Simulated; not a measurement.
# Collinear magnetic orders of CrCl3

Wanted: the moments of CrCl3 and the energy of each order that was tried.

Calculated with an electronic-structure code; PBE with U = 3.5 eV on Cr d; plane-wave spin-polarised DFT, collinear, PAW, self-consistent single point; PAW set soft_1.

### Step 1. Set-up

It takes space group R-3 (No. 148, trigonal). The conventional cell has a = 5.996 Å, b = 5.996 Å, c = 17.885 Å, α = 90.00°, β = 90.00°, γ = 120.00°. Cr has 6 Cl at 2.35 Å nearest. Nearest to Cl lie 2 Cr at 2.35 Å. Farther neighbours and most contacts between anions are not listed.

### Step 2. Run 1 (ferro ++)

The density is converged from the given moments; the state reached depends on that start.

All moments start parallel, the simplest order.

File input.yaml:

```yaml
crystal:
  lattice:
    - [2.9980550308, 1.7309278791, 5.9617363935]
    - [-2.9980550308, 1.7309278791, 5.9617363935]
    - [0.0, -3.4618557582, 5.9617363935]
  atoms:
    - { symbol: Cr, position: [0.33346941, 0.33346941, 0.33346941], spin: 3.0 }
    - { symbol: Cr, position: [0.66653059, 0.66653059, 0.66653059], spin: 3.0 }
    - { symbol: Cl, position: [0.7189922, 0.07437532, 0.43065408] }
    - { symbol: Cl, position: [0.92562468, 0.56934592, 0.2810078] }
    - { symbol: Cl, position: [0.07437532, 0.43065408, 0.7189922] }
    - { symbol: Cl, position: [0.56934592, 0.2810078, 0.92562468] }
    - { symbol: Cl, position: [0.2810078, 0.92562468, 0.56934592] }
    - { symbol: Cl, position: [0.43065408, 0.7189922, 0.07437532] }
magnetization:
  spin_polarized: true
kpoints:
  mp_grid: { grid: [6, 6, 6] }
hamiltonian:
  xc: pbe
  hubbard:
    sites: [{ species: Cr, l: d, u_eff: 3.5 }]
    projectors: ortho-atomic
  pseudopotentials: { kind: paw, paw: { folder: soft_1 } }
scf:
  occupations: { method: fermi_dirac, width: 0.05 }
checkpoint:
  write: ground.run
  compress: false
  write_wavefunctions: false
  write_every: 100000
output:
  write_density: true
  write_potential: true
  elf: true
  volumetric_format: npy
```

Run with:

```sh
dft run input.yaml --threads 4 --pin off --max-ram 15360MiB --backend cpu --events-out ev --progress --plain --runs-dir out
```

Numbers of over 12 decimals in the logs are rounded to 6 here.

What it wrote:

```text
Engine: dft, x86_64-unknown-linux-gnu
Pseudopotentials: kind: paw
Pseudopotential: Cr, paw, valence charge 14, recommended cutoff 420 eV (normal), soft_1/Cr.paw
Pseudopotential: Cl, paw, valence charge 7, recommended cutoff 420 eV (normal), soft_1/Cl.paw
Functional definition: PBE
  parameter kappa = 0.804
  parameter beta = 0.066725
  exchange = pbe_x(kappa = kappa, mu = beta*pi^2/3)
  correlation = pbe_c(beta = beta)
Crystal: 8 atoms, lattice volume = 185.628 Å³
Basis set: ecut = 420 eV, 3601 PW (Γ)
Bands: 46, of which v1, the nominal top of the filled ones, is band 35 counted from 1 (34 counted from 0)
Symmetry: 6 space group operations
Space group: R-3 (ITA 148), of the structure as read, at distance tolerance 5.7e-5 Å
Magnetic group: BNS 148.17 (UNI 1247), of the structure as read, at distance tolerance 5.7e-5 Å
k-points: 40 of 216
Non-local potential: Cr, projectors of the file, l = 0: 3, l = 1: 2, l = 2: 3, l = 3: 1
Non-local potential: Cl, projectors of the file, l = 0: 2, l = 1: 2, l = 2: 1
PAW form: soft (Blöchl's): semilocal exchange-correlation on the pseudo side does not see the compensation charge
PAW one-centre angular grid: Cr, 590 points (default); XC on 64 Gauss nodes
PAW one-centre angular grid: Cl, 110 points (default); XC on 64 Gauss nodes
Initial density: superposition of atomic densities (chi_scale 0.1, normalization cell, long waves kept (reshape's long-wave potential 0.17 eV rms))
Starting moments: Σ|m| = 6 μB on 2 of 8 sites
Initial wavefunctions: pseudopotential atomic-orbital guess
Functional: x = pbe(κ = 0.804, μ = 0.219515), c = pbe(β = 0.066725)
SCF iter   1: F=—  HF=-13239.907888 eV  |F-HF|=—  |Δ(HF+E_count)|=         —  Δρ=6.73e-2 (↑6.73e-2 ↓4.01e-2)  dr2=3.70e1  dr2_m=6.80e-1  M=6.000 μB ∫|m|=7.977 μB  β_m=1.00  ethr=3.10e-3  ⟨swp⟩=10.9  Hψ=18678  notcnv=0
preconditioner: auto → Resta (q_TF=auto, 2.319 Å⁻¹)  ε∞=5.7  [insulator: Δε(μ)=0.742 eV  Ē_g=9.260 eV  σ=0.050 eV  W_gap=1.00  n_scr=34 (ndim 8)  ℏωp=20.0 eV  f_vac=0.070  D(μ)=0.01/eV (n_scr^D=0)  ε∞_Penn≈5.7]
spin=Collinear: Resta preconditioning applied to the charge; magnetization (m = ρ↑ − ρ↓) channel mixes plain (no charge-response kernel on spin).
SCF iter   2: F=—  HF=-13236.628225 eV  |F-HF|=—  |Δ(HF+E_count)|=    3.28e0  Δρ=2.87e-2 (↑2.87e-2 ↓1.24e-2)  dr2=2.55e0  dr2_m=1.96e-1  M=6.000 μB ∫|m|=7.577 μB  β_m=0.30  ethr=3.10e-3  ⟨swp⟩=4.5  Hψ=9584  notcnv=0  defer=160
SCF iter   3: F=—  HF=-13236.945969 eV  |F-HF|=—  |Δ(HF+E_count)|=   3.18e-1  Δρ=1.68e-2 (↑1.68e-2 ↓8.23e-3)  dr2=1.12e0  dr2_m=7.14e-2  M=6.000 μB ∫|m|=7.608 μB  β_m=1.00  ethr=3.10e-3  ⟨swp⟩=2.3  Hψ=5464  notcnv=0  defer=160
SCF iter   4: F=—  HF=-13237.218051 eV  |F-HF|=—  |Δ(HF+E_count)|=   2.72e-1  Δρ=8.37e-3 (↑8.37e-3 ↓3.48e-3)  dr2=2.55e-1  dr2_m=1.45e-2  M=6.000 μB ∫|m|=7.735 μB  β_m=1.00  ethr=1.60e-3  ⟨swp⟩=3.3  Hψ=7716  notcnv=0  defer=160
SCF iter   5: F=—  HF=-13237.361055 eV  |F-HF|=—  |Δ(HF+E_count)|=   1.43e-1  Δρ=9.64e-3 (↑9.64e-3 ↓2.26e-3)  dr2=3.10e-1  dr2_m=2.74e-2  M=6.000 μB ∫|m|=7.466 μB  β_m=0.30  ethr=3.65e-4  ⟨swp⟩=3.2  Hψ=7966  notcnv=0  defer=161
SCF iter   6: F=—  HF=-13237.440400 eV  |F-HF|=—  |Δ(HF+E_count)|=   7.93e-2  Δρ=3.72e-3 (↑3.72e-3 ↓9.65e-4)  dr2=2.30e-2  dr2_m=8.07e-3  M=6.000 μB ∫|m|=7.453 μB  β_m=1.00  ethr=3.65e-4  ⟨swp⟩=3.5  Hψ=5977  notcnv=0  defer=162
SCF iter   7: F=—  HF=-13237.501783 eV  |F-HF|=—  |Δ(HF+E_count)|=   6.14e-2  Δρ=6.72e-4 (↑6.71e-4 ↓6.72e-4)  dr2=1.49e-3  dr2_m=2.45e-4  M=6.000 μB ∫|m|=7.396 μB  β_m=0.30  ethr=3.28e-5  ⟨swp⟩=2.4  Hψ=7098  notcnv=0  defer=165
SCF iter   8: F=—  HF=-13237.535528 eV  |F-HF|=—  |Δ(HF+E_count)|=   3.37e-2  Δρ=7.86e-4 (↑5.14e-4 ↓7.86e-4)  dr2=8.18e-4  dr2_m=5.07e-4  M=6.000 μB ∫|m|=7.353 μB  β_m=0.30  ethr=2.13e-6  ⟨swp⟩=2.0  Hψ=7158  notcnv=0  defer=169
Mixer restart at iter 8: flushing history
spin-set hold released at iteration 8 (site moments contracting): the magnetisation degrees of freedom join the quasi-Newton model from the next iteration; the mixer history was flushed
SCF iter   9: F=—  HF=-13237.554021 eV  |F-HF|=—  |Δ(HF+E_count)|=   1.85e-2  Δρ=1.27e-3 (↑1.27e-3 ↓5.85e-4)  dr2=1.70e-3  dr2_m=1.44e-3  M=6.000 μB ∫|m|=7.300 μB  β_m=0.65  ethr=1.17e-6  ⟨swp⟩=2.1  Hψ=5732  notcnv=0  defer=169
SCF iter  10: F=—  HF=-13237.577594 eV  |F-HF|=—  |Δ(HF+E_count)|=   2.36e-2  Δρ=9.68e-4 (↑8.02e-4 ↓9.68e-4)  dr2=2.37e-4  dr2_m=1.22e-3  M=6.000 μB ∫|m|=7.212 μB  β_m=0.82  ethr=1.17e-6  ⟨swp⟩=3.1  Hψ=7588  notcnv=0  defer=169
SCF iter  11: F=—  HF=-13237.584915 eV  |F-HF|=—  |Δ(HF+E_count)|=   7.32e-3  Δρ=1.01e-3 (↑1.01e-3 ↓3.16e-4)  dr2=1.18e-3  dr2_m=7.23e-4  M=6.000 μB ∫|m|=7.103 μB  β_m=0.91  ethr=3.39e-7  ⟨swp⟩=2.9  Hψ=7622  notcnv=0  defer=172
SCF iter  12: F=—  HF=-13237.585368 eV  |F-HF|=—  |Δ(HF+E_count)|=   4.52e-4  Δρ=1.17e-4 (↑9.06e-5 ↓1.17e-4)  dr2=7.48e-5  dr2_m=2.02e-6  M=6.000 μB ∫|m|=7.067 μB  β_m=0.89  ethr=3.39e-7  ⟨swp⟩=2.4  Hψ=6934  notcnv=0  defer=173
SCF iter  13: F=—  HF=-13237.585363 eV  |F-HF|=—  |Δ(HF+E_count)|=   4.64e-6  Δρ=1.75e-5 (↑1.75e-5 ↓6.86e-6)  dr2=3.73e-7  dr2_m=1.62e-7  M=6.000 μB ∫|m|=7.060 μB  β_m=0.92  ethr=1.07e-7  ⟨swp⟩=2.4  Hψ=5911  notcnv=0  defer=173
SCF iter  14: F=—  HF=-13237.585363 eV  |F-HF|=—  |Δ(HF+E_count)|=   2.67e-7  Δρ=5.32e-6 (↑5.32e-6 ↓2.85e-6)  dr2=1.08e-7  dr2_m=6.41e-9  M=6.000 μB ∫|m|=7.059 μB  β_m=0.96  ethr=1.43e-10  ⟨swp⟩=13.3  Hψ=16442  notcnv=0
iter 15 met the thresholds in force, and the SCF goes on: an eigenvalue changes by 0.17 meV, over its tolerance of 0.07 meV (output.eigenvalues, Limitations)
SCF iter  15: F=-13237.585363 eV  HF=-13237.585363 eV  |F-HF|=4.50e-9  |Δ(HF+E_count)|=   3.38e-9  Δρ=9.77e-7 (↑6.11e-7 ↓9.77e-7)  dr2=7.13e-9  dr2_m=1.66e-10  M=6.000 μB ∫|m|=7.059 μB  β_m=0.98  ethr=1.43e-10  ⟨swp⟩=3.0  Hψ=7522  notcnv=0
SCF iter  16: F=-13237.585363 eV  HF=-13237.585363 eV  |F-HF|=6.60e-10  |Δ(HF+E_count)|=  9.06e-10  Δρ=3.32e-7 (↑3.32e-7 ↓2.45e-7)  dr2=9.97e-10  dr2_m=1.48e-11  M=6.000 μB ∫|m|=7.059 μB  ethr=1.02e-11  ⟨swp⟩=1.0  Hψ=8552  notcnv=0
SCF 1 converged in 16 iterations: F = -13237.585363 eV  dr2 = 9.97e-10
  greatest PAW one-centre occupation: 1.000 electrons in one spin orbital (limit 2), on the Cr atom at site 1 (counted from 0), in its partial waves of l = 0
SCF converged after 16 iterations
an eigenvalue changed by more than its tolerance at an iteration that met the thresholds in force, so the SCF went on 1 time: the last check found none over its tolerance
Magnetization: 6.0000 μB (38.0000 up, 32.0000 down)
Absolute magnetization: 7.0594 μB (∫|ρ↑−ρ↓|, with the PAW one-centre terms)
Spin contamination: 0.1622 ħ² per cell (⟨S²⟩ above its minimum at these occupations)
Per-site moments (μB) at R_I (Å): [(2.813415, 0.969680), (2.813415, 0.969680), (-0.060883, 0.969680), (-0.060883, 0.969680), (-0.060883, 0.969680), (-0.060883, 0.969680), (-0.060883, 0.969680), (-0.060883, 0.969680)]
Free energy (F): -13237.585363 eV
Harris-Foulkes:  -13237.585363 eV  (|F-HF|=6.60e-10)
Internal energy: -13237.585363 eV  (E = F + TS)
E sigma→0 (E₀):  -13237.585363 eV
Fermi energy:    4.151719 eV
--- Per-component energies (eV) ---
  E_band       = -832.999806
  E_kinetic    = 1512.397425
  E_local      = -6855.577275  (includes V_loc(G=0)·N_el)
  E_nonlocal   = 280.655391
  E_hartree    = 2894.426125
  E_xc         = -873.206643
  E_vxc        = -989.166891  (∫ρ·V_xc dr)
  E_hubbard    = 3.810596  (on-site DFT+U / exact-exchange correction)
  E_vhub       = -8.185776  (the Hubbard potential's part of the band-sum identity)
  E_paw        = -6396.525642  (= ΣΔE_a)
  E_vpaw       = -561.974505  (= ΣTr[D̂ρ^β])
  E_aug_tail   = 0.002447  (compensation charges beyond the density's cutoff)
  E_ewald      = -3803.567786
  E_smearing   = -0.000000  (= −TS)
  E_closure    = 0.000000  (closes the sum)
  Σ components = -13237.585363   (vs F -13237.585363, Δ=0.00e0)
--- Band table (eV; the first three rows and the last of 80) ---
  k-point 0 ↑: bands = [... 31 lower, 1.9054, 2.1350, 2.5315, 2.5968, 2.5968, 2.8298, 2.8298, 5.5057, ... 7 higher]
  k-point 1 ↑: bands = [... 31 lower, 1.9304, 2.1692, 2.5130, 2.5525, 2.5983, 2.7401, 2.8718, 5.4675, ... 7 higher]
  k-point 2 ↑: bands = [... 31 lower, 2.0202, 2.2747, 2.3808, 2.4784, 2.5991, 2.7025, 2.9425, 5.4246, ... 7 higher]
  k-point 39 ↓: bands = [... 31 lower, 2.5185, 7.0554, 7.0554, 7.2105, 7.2105, 7.3055, 7.3217, 7.5956, ... 7 higher]
Occupation matrices written to <dir>
```

Elapsed: 18 s, on 4 threads of Intel Xeon Platinum 8259CL at 2.50GHz (Skylake/Cascade Lake), shared host; peak memory 1 GiB; 70 s of CPU time.

Reading the cycles: dr2 is the Hartree energy of the density residual (eV), the measure of convergence; HF is the Harris–Foulkes estimate of the energy, which meets the free energy F at convergence.

Site moment by atom:

```csv
atom,site moment (μB)
Cr1,2.81
Cr2,2.81
Cl3,-0.06
Cl4,-0.06
Cl5,-0.06
Cl6,-0.06
Cl7,-0.06
Cl8,-0.06
```

The run ends ferromagnetic, with moments up to 2.81 μB.

Spin density in the ac plane of the conventional cell at fractional y = 0.000, with atoms of Cr and Cl within 0.2 Å of it.

Ten even steps from '_' (0.0 e/Å³) to '@' (2.8 e/Å³), each cell a mean:
```
__________________________________
__________________________________
__________________________________
__________________________________
__________________________________
__________________________________
__________________________________
@@==..________________________..**
##::__________________________::++
__________________________________
__________________________________
__________________________________
__________________________________
__________________________________
..________________________________
@@==..________________________..##
**::__________________________::++
__________________________________
__________________________________
__________________________________
__________________________________
__________________________________
__________________________________
__________________________________
```
Columns run along a (6.0 Å), rows up along c (17.9 Å), edges of the conventional cell, whose origin can differ from the input's. Atoms in or near the plane, at fractional coordinates: Cr at (0.00, 0.67), Cr at (0.00, 0.33), Cl at (0.31, 0.26), Cl at (0.64, 0.07), Cl at (0.36, 0.93), Cl at (0.67, 0.41), Cl at (0.69, 0.74), Cl at (0.33, 0.59).

Valence density in the ac plane of the conventional cell at fractional y = 0.000, with atoms of Cr and Cl within 0.2 Å of it. It is the smooth field of the valence electrons, not physical close to the nuclei.

Ten steps, logarithmic in the rise over the least value, from '0' (0 e/Å³) to '9' (13 e/Å³), each cell a mean:
```
00013444211000000
00135545421000000
00124555310000000
00001111000000000
00000000012221000
00000000135554310
32110000245555323
98411110123333369
97434443210001258
22345455310001112
00134554200000000
00001111000000000
00000000012221000
00000000135554310
32110000245555323
98411110123333369
97434443110001258
22345455310001111
00134554200000000
00001111000000000
00000000112221000
00000001355553200
00000001355554200
00000011223331000
```
Columns run along a (6.0 Å), rows up along c (17.9 Å), edges of the conventional cell, whose origin can differ from the input's. Atoms in or near the plane, at fractional coordinates: Cr at (0.00, 0.67), Cr at (0.00, 0.33), Cl at (0.31, 0.26), Cl at (0.64, 0.07), Cl at (0.36, 0.93), Cl at (0.67, 0.41), Cl at (0.69, 0.74), Cl at (0.33, 0.59).

ELF in the ac plane of the conventional cell at fractional y = 0.000, with atoms of Cr and Cl within 0.2 Å of it. It is the smooth field of the valence electrons, not physical close to the nuclei.

Ten even steps from '0' (0.00) to '9' (0.88), each cell a mean:
```
00368887521000000
01799747972000000
00589999972000000
00024565310000000
00000000146776410
00000001699889830
21100001698679832
86311111246775237
74257887410001146
12698579840000111
01589999730000000
00135654100000000
00000000147876310
00000001699889830
21100001698679732
86311111246775237
74257887410001146
12698579840000111
01599999720000000
00135653100000000
00000001468875200
00000005998799830
00000004886699830
00001111356775300
```
Columns run along a (6.0 Å), rows up along c (17.9 Å), edges of the conventional cell, whose origin can differ from the input's. Atoms in or near the plane, at fractional coordinates: Cr at (0.00, 0.67), Cr at (0.00, 0.33), Cl at (0.31, 0.26), Cl at (0.64, 0.07), Cl at (0.36, 0.93), Cl at (0.67, 0.41), Cl at (0.69, 0.74), Cl at (0.33, 0.59).

(Continued in part 2 of 2.)

[Logs and program files are shortened in this print: banners, set-up blocks, solver, clock and traceback lines can be left out without a mark of their own.]

[Logs are printed without paths, hosts, clocks, repeated set-up lines and the standing remarks that a program may print on its own settings, such as how far it seeks lower states.]

[Hosts, paths, dates, database ids (printed as entryN), source tags and the programs' standing remarks are cut or masked in the printed files.]

[Where a cell is said to come from a database of computed structures, the database is the Materials Project.]
